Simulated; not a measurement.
## SiO2 (Quartz high): band edges, effective masses and transport

How do electrons and holes move in SiO2 (Quartz high)? Find the band edges, their curvature and the transport coefficients against doping.

Main program and level: unnamed code; DFT PBEsol, scalar-relativistic, plane waves, PAW; PAW set soft_1.

The database entry behind the starting cell is an old determination (1926), so it need not match the best structure at ambient conditions.

### Step 1. Starting point

Symmetry: P6_222, No. 180, hexagonal system. Conventional cell: a = 5.013 Å, b = 5.013 Å, c = 5.470 Å, α = 90.00°, β = 90.00°, γ = 120.00°. Si has 4 O at 1.62 Å nearest. O has 2 Si at 1.62 Å nearest. Farther neighbours and most contacts between anions are not listed.

### Step 2. A first look on a coarse mesh

A coarse mesh with broad smearing shows cheaply whether there is a gap and how far the cell is from rest. The later settings follow from it.

Input file input.yaml:

```yaml
crystal:
  lattice:
    - [5.013, 0.0, 0.0]
    - [-2.5065, 4.3413853492, 0.0]
    - [0.0, 0.0, 5.47]
  atoms:
    - { symbol: Si, position: [0.5, 0.5, 0.3333333333] }
    - { symbol: Si, position: [0.0, 0.5, 0.6666666667] }
    - { symbol: Si, position: [0.5, 0.0, 0.0] }
    - { symbol: O, position: [0.197, 0.803, 0.8333333333] }
    - { symbol: O, position: [0.394, 0.197, 0.1666666667] }
    - { symbol: O, position: [0.197, 0.394, 0.5] }
    - { symbol: O, position: [0.803, 0.197, 0.8333333333] }
    - { symbol: O, position: [0.606, 0.803, 0.1666666667] }
    - { symbol: O, position: [0.803, 0.606, 0.5] }
kpoints:
  mp_grid: { grid: [6, 6, 4] }
hamiltonian:
  xc: pbesol
  pseudopotentials: { kind: paw, paw: { folder: soft_1 }, xc_functional: pbe }
scf:
  occupations: { method: gaussian, width: 0.1 }
output:
  forces: true
  stress: true
  eigenvalues: true
basis:
  ecutwfc: 600.0
```

Command:

```console
> dft run input.yaml --threads 8 --pin off --max-ram 16384MiB --backend cpu --events-out ev --progress --plain --runs-dir out
```

Numbers of over 12 decimals in the logs are rounded to 6 here.

Output:

```text
Engine: dft, aarch64-unknown-linux-gnu
Pseudopotentials: kind: paw
Pseudopotential: Si, paw, valence charge 4, recommended cutoff 420 eV (normal), soft_1/Si.paw
Pseudopotential: O, paw, valence charge 6, recommended cutoff 420 eV (normal), soft_1/O.paw
Functional definition: PBEsol
  exchange = pbesol_x
  correlation = pbesol_c
Crystal: 9 atoms, lattice volume = 119.046 Å³
Basis set: ecut = 600 eV, 3939 PW (Γ), exchange–correlation on 90×90×90 points (8 copies of the dense FFT grid, shifted against one another)
Bands: 33, of which v1, the nominal top of the filled ones, is band 24 counted from 1 (23 counted from 0)
Symmetry: 12 space group operations
Space group: P6222 (ITA 180), of the structure as read, at distance tolerance 4.9e-5 Å
k-points: 21 of 144 (time reversal used)
Non-local potential: Si, projectors of the file, l = 0: 2, l = 1: 2, l = 2: 1
Non-local potential: O, projectors of the file, l = 0: 2, l = 1: 2, l = 2: 1
PAW form: soft (Blöchl's): semilocal exchange-correlation on the pseudo side does not see the compensation charge
PAW frozen core: Si, regenerated for the run's functional, and the local potential with it (the file was generated under x = pbe(κ = 0.804, μ = 0.219515), c = pbe(β = 0.066725))
PAW frozen core: O, regenerated for the run's functional, and the local potential with it (the file was generated under x = pbe(κ = 0.804, μ = 0.219515), c = pbe(β = 0.066725))
PAW one-centre angular grid: Si, 110 points (default); XC on 64 Gauss nodes
PAW one-centre angular grid: O, 110 points (default); XC on 64 Gauss nodes
Initial density: superposition of atomic densities (chi_scale 0.1, normalization cell, long waves kept (reshape's long-wave potential 0.03 eV rms))
Initial wavefunctions: pseudopotential atomic-orbital guess
Functional: x = pbesol(κ = 0.804, μ = 0.123457), c = pbesol(β = 0.046)
SCF iter   1: F=—  HF=-5244.094975 eV  |F-HF|=—  |Δ(HF+E_count)|=         —  Δρ=1.21e-1  dr2=1.60e1  ethr=3.10e-3  ⟨swp⟩=7.0  Hψ=3791  notcnv=0  defer=4
preconditioner: auto → Resta (q_TF=auto, 2.345 Å⁻¹)  ε∞=2.8  [insulator: Δε(μ)=6.883 eV  Ē_g=17.735 eV  σ=0.100 eV  W_gap=1.00  n_scr=22 (ndim 8)  ℏωp=23.6 eV  f_vac=0.004  D(μ)=0.00/eV (n_scr^D=0)  ε∞_Penn≈2.8]
SCF iter   2: F=—  HF=-5239.729050 eV  |F-HF|=—  |Δ(HF+E_count)|=    4.37e0  Δρ=4.23e-2  dr2=9.03e-1  ethr=3.10e-3  ⟨swp⟩=4.0  Hψ=1813  notcnv=0  defer=54
SCF iter   3: F=—  HF=-5239.617221 eV  |F-HF|=—  |Δ(HF+E_count)|=   1.12e-1  Δρ=2.05e-2  dr2=2.88e-1  ethr=1.88e-3  ⟨swp⟩=2.0  Hψ=774  notcnv=0  defer=54
SCF iter   4: F=—  HF=-5239.606372 eV  |F-HF|=—  |Δ(HF+E_count)|=   1.08e-2  Δρ=1.70e-3  dr2=3.53e-3  ethr=6.00e-4  ⟨swp⟩=3.0  Hψ=1278  notcnv=0  defer=54
SCF iter   5: F=—  HF=-5239.612398 eV  |F-HF|=—  |Δ(HF+E_count)|=   6.03e-3  Δρ=4.71e-4  dr2=2.74e-4  ethr=7.35e-6  ⟨swp⟩=2.0  Hψ=1166  notcnv=0  defer=33
automatic band count: iteration 5 solves 32 bands in place of 33: the levels show a gap, and the empty bands left out lie too high to hold charge; the band table lists the bands solved (type scf.n_extra_bands for more)
SCF iter   6: F=—  HF=-5239.612673 eV  |F-HF|=—  |Δ(HF+E_count)|=   2.75e-4  Δρ=8.17e-5  dr2=9.66e-6  ethr=5.70e-7  ⟨swp⟩=2.0  Hψ=1000  notcnv=0  defer=33
SCF iter   7: F=—  HF=-5239.612680 eV  |F-HF|=—  |Δ(HF+E_count)|=   6.59e-6  Δρ=1.46e-5  dr2=1.60e-7  ethr=2.01e-8  ⟨swp⟩=2.0  Hψ=1159  notcnv=0  defer=33
SCF iter   8: F=-5239.612680 eV  HF=-5239.612680 eV  |F-HF|=1.19e-8  |Δ(HF+E_count)|=   4.92e-7  Δρ=3.30e-6  dr2=1.46e-8  ethr=2.08e-10  ⟨swp⟩=14.0  Hψ=4019  notcnv=0
SCF 1 converged in 8 iterations: F = -5239.612680 eV  dr2 = 1.46e-8
  greatest PAW one-centre occupation: 0.861 electrons in one spin orbital (limit 2), on the O atom at site 8 (counted from 0), in its partial waves of l = 0
SCF converged after 8 iterations
Free energy (F): -5239.612680 eV
Harris-Foulkes:  -5239.612680 eV  (|F-HF|=1.19e-8)
Internal energy: -5239.612680 eV  (E = F + TS)
E sigma→0 (E₀):  -5239.612680 eV
Fermi energy:    4.761606 eV
--- Per-component energies (eV) ---
  E_band       = -230.939715
  E_kinetic    = 1162.600839
  E_local      = -3031.196468  (includes V_loc(G=0)·N_el)
  E_nonlocal   = 383.546151
  E_hartree    = 1109.861196
  E_xc         = -595.252866
  E_vxc        = -691.980308  (∫ρ·V_xc dr)
  E_paw        = -2442.216797  (= ΣΔE_a)
  E_vpaw       = -273.632263  (= ΣTr[D̂ρ^β])
  E_aug_tail   = 0.001241  (compensation charges beyond the density's cutoff)
  E_ewald      = -1827.262385
  E_core_change = 0.306410  (= ΣΔE_core)
  E_smearing   = -0.000000  (= −TS)
  E_closure    = 0.000000  (closes the sum)
  Σ components = -5239.612680   (vs F -5239.612680, Δ=0.00e0)
--- Forces (eV/Å), atoms counted from 1 ---
  atom   1  Si     0.00000000    -0.00000000     0.00000000
  atom   2  Si     0.00000000     0.00000000     0.00000000
  atom   3  Si    -0.00000000    -0.00000000    -0.00000000
  atom   4  O      0.60514984    -0.34938343     0.00000000
  atom   5  O      0.60514984     0.34938343     0.00000000
  atom   6  O      0.00000000     0.69876685    -0.00000000
  atom   7  O     -0.60514984     0.34938343    -0.00000000
  atom   8  O     -0.60514984    -0.34938343    -0.00000000
  atom   9  O      0.00000000    -0.69876685     0.00000000
  max |Σ_I F_I| component: 3.30e-18 eV/Å
--- Stress (GPa, compression-positive) ---
        1.256599      -0.000000      -0.000000
        0.000000       1.256599       0.000000
       -0.000000      -0.000000       3.660144
  P = ⅓ Tr σ = 2.0578 GPa (20.578 kbar)
--- Band table (eV; the first three rows and the last of 21) ---
  k-point 0: bands = [... 20 lower, 0.8548, 1.5283, 1.5283, 1.9017, 7.5101, 10.7953, 10.7953, 11.5387, ... 4 higher]
  k-point 1: bands = [... 20 lower, 0.9622, 1.4476, 1.9198, 1.9451, 8.0787, 10.4762, 10.5183, 11.5846, ... 4 higher]
  k-point 2: bands = [... 20 lower, 0.6461, 1.6809, 2.0118, 2.0118, 9.3658, 9.3658, 10.2611, 12.0467, ... 4 higher]
  k-point 20: bands = [... 20 lower, 1.1023, 1.1837, 1.3773, 1.3773, 10.5445, 11.0138, 11.0138, 11.2704, ... 4 higher]
```

Wall time 1.8 s (8 threads of Arm Neoverse V2, shared host); peak memory 0.58 GiB.

A gap read on the k-mesh alone can miss the band edges.

Numbers from this step:

```
free energy                         : -5239.6127 eV
pressure                            : 2.058 GPa
energy per atom                     : -582.1792 eV
volume per atom                     : 13.23 Å³/atom
VBM k                               : 0, 0, -0.5
CBM k                               : 0, 0, 0
gap on the ground-state mesh        : 5.498 eV
direct gap on the ground-state mesh : 5.608 eV
```

Force by atom:

```tsv
atom	x (eV/Å)	y (eV/Å)	z (eV/Å)	size
Si1	0.000	0.000	0.000	0.000
Si2	0.000	0.000	0.000	0.000
Si3	0.000	0.000	0.000	0.000
O4	0.605	-0.349	0.000	0.699
O5	0.605	0.349	0.000	0.699
O6	0.000	0.699	0.000	0.699
O7	-0.605	0.349	0.000	0.699
O8	-0.605	-0.349	0.000	0.699
O9	0.000	-0.699	0.000	0.699
```

The cell starts compressed (2.1 GPa), and the mesh shows a gap of 5.50 eV.

### Step 3. Rough relaxation

The start is far from rest, so a rough relaxation on the coarse mesh comes first.

Changes to input.yaml since step 2:

```diff
@@ -28 +28,6 @@
   ecutwfc: 600.0
+relax:
+  adjacent_minimum: "off"
+  f_tol: 0.05
+  max_steps: 80
+  cell: { stress_tol: 0.5 }
```

Output:

```text
[...]
Crystal: 9 atoms, lattice volume = 119.046 Å³
Basis set: ecut = 600 eV, 3939 PW (Γ), exchange–correlation on 90×90×90 points (8 copies of the dense FFT grid, shifted against one another)
Bands: 33, of which v1, the nominal top of the filled ones, is band 24 counted from 1 (23 counted from 0)
Symmetry: 12 space group operations
[...]
k-points: 21 of 144 (time reversal used)
[...]
SCF iter   1: F=—  HF=-5244.094975 eV  |F-HF|=—  |Δ(HF+E_count)|=         —  Δρ=1.21e-1  dr2=1.60e1  ethr=3.10e-3  ⟨swp⟩=7.0  Hψ=3791  notcnv=0  defer=4
[...]
SCF iter   8: F=-5239.612680 eV  HF=-5239.612680 eV  |F-HF|=1.22e-8  |Δ(HF+E_count)|=   4.96e-7  Δρ=3.28e-6  dr2=1.44e-8  ethr=2.08e-10  ⟨swp⟩=15.3  Hψ=4291  notcnv=0
SCF 1 converged in 8 iterations: F = -5239.612680 eV  dr2 = 1.44e-8
[...]
relax step   1: F+E_penalty+E_count = -5239.61268011 eV  Δ(F+E_penalty+E_count) = +0.000e0 eV  max|allowed force component| = 6.988e-1 eV/Å  Δτ_max = 0.0000 Å  P = +2.058 GPa  Ω = 119.046 Å³  (8 SCF iters, dr2 threshold 1.00e-7 eV, accepted)
Crystal: 9 atoms, lattice volume = 120.563 Å³
Basis set: ecut = 600 eV, 3999 PW (Γ), exchange–correlation on 90×90×90 points (8 copies of the dense FFT grid, shifted against one another)
[...]
iter 1 solved again at ethr=1.40e-5 eV; its pass at ethr=3.10e-3 eV (dr2=6.72e-3 eV) is discarded
[...]
SCF iter   5: F=-5239.687323 eV  HF=-5239.687322 eV  |F-HF|=1.02e-6  |Δ(HF+E_count)|=   9.78e-6  Δρ=1.65e-5  dr2=4.33e-7  ethr=1.87e-9  ⟨swp⟩=6.7  Hψ=4203  notcnv=0
SCF 2 converged in 5 iterations: F = -5239.687323 eV  dr2 = 4.33e-7
[...]
relax step   2: F+E_penalty+E_count = -5239.68732282 eV  Δ(F+E_penalty+E_count) = -7.464e-2 eV  max|allowed force component| = 6.181e-1 eV/Å  Δτ_max = 0.0149 Å  P = +0.669 GPa  Ω = 120.563 Å³  energy of the carried Pulay correction = -2.075e-4 eV  (5 SCF iters, dr2 threshold 9.00e-7 eV, accepted)
Crystal: 9 atoms, lattice volume = 124.248 Å³
Basis set: ecut = 600 eV, 4145 PW (Γ), exchange–correlation on 90×90×90 points (8 copies of the dense FFT grid, shifted against one another)
[...]
SCF iter   6: F=-5239.835905 eV  HF=-5239.835904 eV  |F-HF|=5.33e-7  |Δ(HF+E_count)|=   1.06e-5  Δρ=1.11e-5  dr2=2.21e-7  ethr=1.87e-9  ⟨swp⟩=10.8  Hψ=4016  notcnv=0
SCF 3 converged in 6 iterations: F = -5239.835905 eV  dr2 = 2.21e-7
[...]
relax step   3: F+E_penalty+E_count = -5239.83590480 eV  Δ(F+E_penalty+E_count) = -1.486e-1 eV  max|allowed force component| = 7.910e-2 eV/Å  Δτ_max = 0.0704 Å  P = -0.406 GPa  Ω = 124.248 Å³  energy of the carried Pulay correction = -7.005e-4 eV  (6 SCF iters, dr2 threshold 9.00e-7 eV, accepted)
[...]
relax step   4: F+E_penalty+E_count = -5239.83772601 eV  Δ(F+E_penalty+E_count) = -1.821e-3 eV  max|allowed force component| = 4.821e-5 eV/Å  Δτ_max = 0.0075 Å  P = +0.058 GPa  Ω = 124.238 Å³  energy of the carried Pulay correction = -6.991e-4 eV  (5 SCF iters, dr2 threshold 3.91e-7 eV, accepted)
[...]
SCF iter   3: F=-5239.838536 eV  HF=-5239.838536 eV  |F-HF|=1.91e-8  |Δ(HF+E_count)|=   3.28e-5  Δρ=2.12e-6  dr2=5.19e-9  ethr=1.87e-11  ⟨swp⟩=8.7  Hψ=3971  notcnv=0
SCF 5 converged in 3 iterations: F = -5239.838536 eV  dr2 = 5.19e-9
[...]
relax step   5: F+E_penalty+E_count = -5239.83853618 eV  Δ(F+E_penalty+E_count) = -8.102e-4 eV  max|allowed force component| = 1.191e-4 eV/Å  Δτ_max = 0.0000 Å  P = +0.062 GPa  Ω = 124.238 Å³  stress off target by 7.15e-2 GPa  SCF on the basis re-selected at this cell (its energy is not comparable with the rows above)  (3 SCF iters)
basis re-selected at this cell: Δ(F+E_penalty+E_count) = -8.102e-4 eV, ΔP = +0.003 GPa vs the last step (what re-selecting the basis moved, of the pressure what is left beyond the Pulay correction that the steps carried, after the strain that the cell walked since its last selection, with what the two solves' SCF thresholds leave and, on support functions, any second-order correction that the steps lacked; it is no m [...]
SCF converged after 3 iterations
Free energy (F): -5239.838536 eV
[...]
Internal energy: -5239.838536 eV  (E = F + TS)
E sigma→0 (E₀):  -5239.838536 eV
Fermi energy:    4.429112 eV
[...]
--- Forces (eV/Å), atoms counted from 1 ---
  atom   1  Si     0.00000000     0.00000000     0.00000000
  atom   2  Si     0.00000000     0.00000000    -0.00000000
  atom   3  Si    -0.00000000    -0.00000000     0.00000000
  atom   4  O      0.00010314    -0.00005955    -0.00000000
  atom   5  O      0.00010314     0.00005955    -0.00000000
  atom   6  O     -0.00000000     0.00011909    -0.00000000
  atom   7  O     -0.00010314     0.00005955     0.00000000
  atom   8  O     -0.00010314    -0.00005955     0.00000000
  atom   9  O     -0.00000000    -0.00011909     0.00000000
  max |Σ_I F_I| component: 2.40e-18 eV/Å
--- Stress (GPa, compression-positive) ---
        0.056729       0.000000       0.000000
        0.000000       0.056729       0.000000
        0.000000       0.000000       0.071468
  P = ⅓ Tr σ = 0.0616 GPa (0.616 kbar)
--- Band table (eV; the first three rows and the last of 21) ---
  k-point 0: bands = [... 20 lower, 0.6609, 1.1940, 1.1940, 1.4705, 7.2054, 10.4649, 10.4649, 10.7220, ... 5 higher]
  k-point 1: bands = [... 20 lower, 0.7027, 1.1667, 1.5347, 1.5839, 7.7589, 10.1706, 10.1969, 10.6499, ... 5 higher]
  k-point 2: bands = [... 20 lower, 0.5033, 1.3594, 1.6489, 1.6489, 9.0346, 9.0346, 9.9829, 11.2996, ... 5 higher]
  k-point 20: bands = [... 20 lower, 0.7571, 0.7896, 0.9954, 0.9954, 9.9832, 10.9739, 10.9739, 11.1860, ... 5 higher]
--- Relaxed structure (4 steps of the walk, 4 accepted, 1 SCFs on fresh bases) ---
  F+E_penalty+E_count = -5239.83853618 eV   max|allowed force component| = 1.191e-4 eV/Å   (the final SCF, on the basis selected at the relaxed cell)
  cell:  # Å, volume = 124.2380 Å³
    - [5.080290, 0.0, 0]
    - [-2.540145, 4.399660, 0]
    - [0, 0, 5.558365]
  atoms:
    - { symbol: Si, position: [0.5, 0.5, 0.333333] }
    - { symbol: Si, position: [0, 0.5, 0.666667] }
    - { symbol: Si, position: [0.5, -8.435542367891477e-19, 0] }
    - { symbol: O, position: [0.207692, 0.792308, 0.833333] }
    - { symbol: O, position: [0.415384, 0.207692, 0.166667] }
    - { symbol: O, position: [0.207692, 0.415384, 0.5] }
    - { symbol: O, position: [0.792308, 0.207692, 0.833333] }
    - { symbol: O, position: [0.584616, 0.792308, 0.166667] }
    - { symbol: O, position: [0.792308, 0.584616, 0.5] }
```

Run time: 9 s. Hardware: 8 threads; peak memory 0.65 GiB.

The steps of the relaxation:

```tsv
step	energy less that of the first step (eV)	largest force component (eV/Å)	pressure (GPa)	volume (Å³)
1	0.0000	0.6988	2.06	119.05
2	-0.0746	0.6181	0.67	120.56
3	-0.2232	0.0791	-0.41	124.25
4	-0.2250	0.0000	0.06	124.24
5*	-0.2259	0.0001	0.06	124.24
```

Relaxation steps marked * repeat the geometry before them on a plane-wave basis chosen anew for their cell, so energy and pressure can jump there.

Forces are held to the 12 operations that the run works with; a distortion that breaks them can't arise in this run.

```tsv
conventional cell, symmetrised	before	after	change
a (Å)	5.013	5.080	+1.3 %
b (Å)	5.013	5.080	+1.3 %
c (Å)	5.470	5.558	+1.6 %
volume (Å³/atom)	13.23	13.80	+4.4 %
```

The atoms that moved most (Å, as changes of fractional coordinates times the final cell):

```tsv
atom	dx	dy	dz	length
O7	-0.081	0.047	0.000	0.094
O4	0.081	-0.047	0.000	0.094
O5	0.081	0.047	0.000	0.094
O8	-0.081	-0.047	0.000	0.094
O6	0.000	0.094	0.000	0.094
O9	0.000	-0.094	0.000	0.094
```

Numbers from this step:

```
free energy                         : -5239.8385 eV
pressure                            : 0.06164 GPa
energy per atom                     : -582.2043 eV
volume per atom                     : 13.80 Å³/atom
VBM k                               : 0, -0.5, 0
gap on the ground-state mesh        : 5.555 eV
direct gap on the ground-state mesh : 5.735 eV
```

The relaxation ends with a largest force component of 1.2e-4 eV/Å and a pressure of 0.06 GPa.

(Continued in part 2 of 4.)

[Launcher and loader lines and one remark on files are left out of these logs.]

[Logs are printed without paths, hosts, clocks, repeated set-up lines and the standing remarks that a program may print on its own settings, such as how far it seeks lower states.]

[Hosts, paths, dates, database ids (printed as entryN), source tags and the programs' standing remarks are cut or masked in the printed files.]
